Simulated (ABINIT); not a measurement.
An input for ABINIT 10.8.3 (Ag3SI (Pm-3m)):

```
acell 3*1.0 Angstrom
rprim 
  4.890000000000 0.000000000000 0.000000000000
  0.000000000000 4.890000000000 0.000000000000
  0.000000000000 0.000000000000 4.890000000000
ntypat 3
znucl 47 16 53
natom 5
typat 1 1 1 2 3
xred 
  0.500000000000 0.500000000000 0.000000000000
  0.000000000000 0.500000000000 0.500000000000
  0.500000000000 0.000000000000 0.500000000000
  0.500000000000 0.500000000000 0.500000000000
  0.000000000000 0.000000000000 0.000000000000
pp_dirpath "pseudos"
pseudos "Ag.upf, S.upf, I.upf"
ecut 37
ngkpt 2 2 2
nshiftk 1
shiftk 0 0 0
kptopt 1
chksymbreak 0
istwfk *1
occopt 1
irdwfk 1
optdriver 3
nband 112
ecuteps 3.9
inclvkb 2
awtr 1
symchi 1
gwcalctyp 10
mbpt_sciss 0.958 eV
nqptdm 1
qptdm 
  0 0 0
indata_prefix "in"
outdata_prefix "out"
tmpdata_prefix "tmp"
```

```sh
OMP_NUM_THREADS=1 mpirun -n 4 abinit run.abi > log
```

Q: How long will it take on 4 MPI ranks of Arm Neoverse V2, shared host, and how much memory?

It took 19 s; on shared hardware allow 9.7 s to 39 s. Peak host memory was 1.3 GiB.

[Paths, hosts, dates, memory and timing lines, banners, echoed tables and standing remarks are left out of the program output.]

[Logs are printed without paths, hosts, clocks, repeated set-up lines and the standing remarks that a program may print on its own settings, such as how far it seeks lower states.]

[Runs of the session that timed out or met a known fault of the program may be left out.]

[Hosts, paths, dates, database ids (printed as entryN), source tags and the programs' standing remarks are cut or masked in the printed files.]

[G0W0 gaps are taken among the corrected bands and points alone; a level outside them can change the order at an edge.]

[Where the unnamed code stands beside ABINIT at settings called matched, ABINIT's density can come from a denser mesh and the files from another edition; pairs whose starting gaps differed by over 0.03 eV were left out, so agreement reads better than it is.]
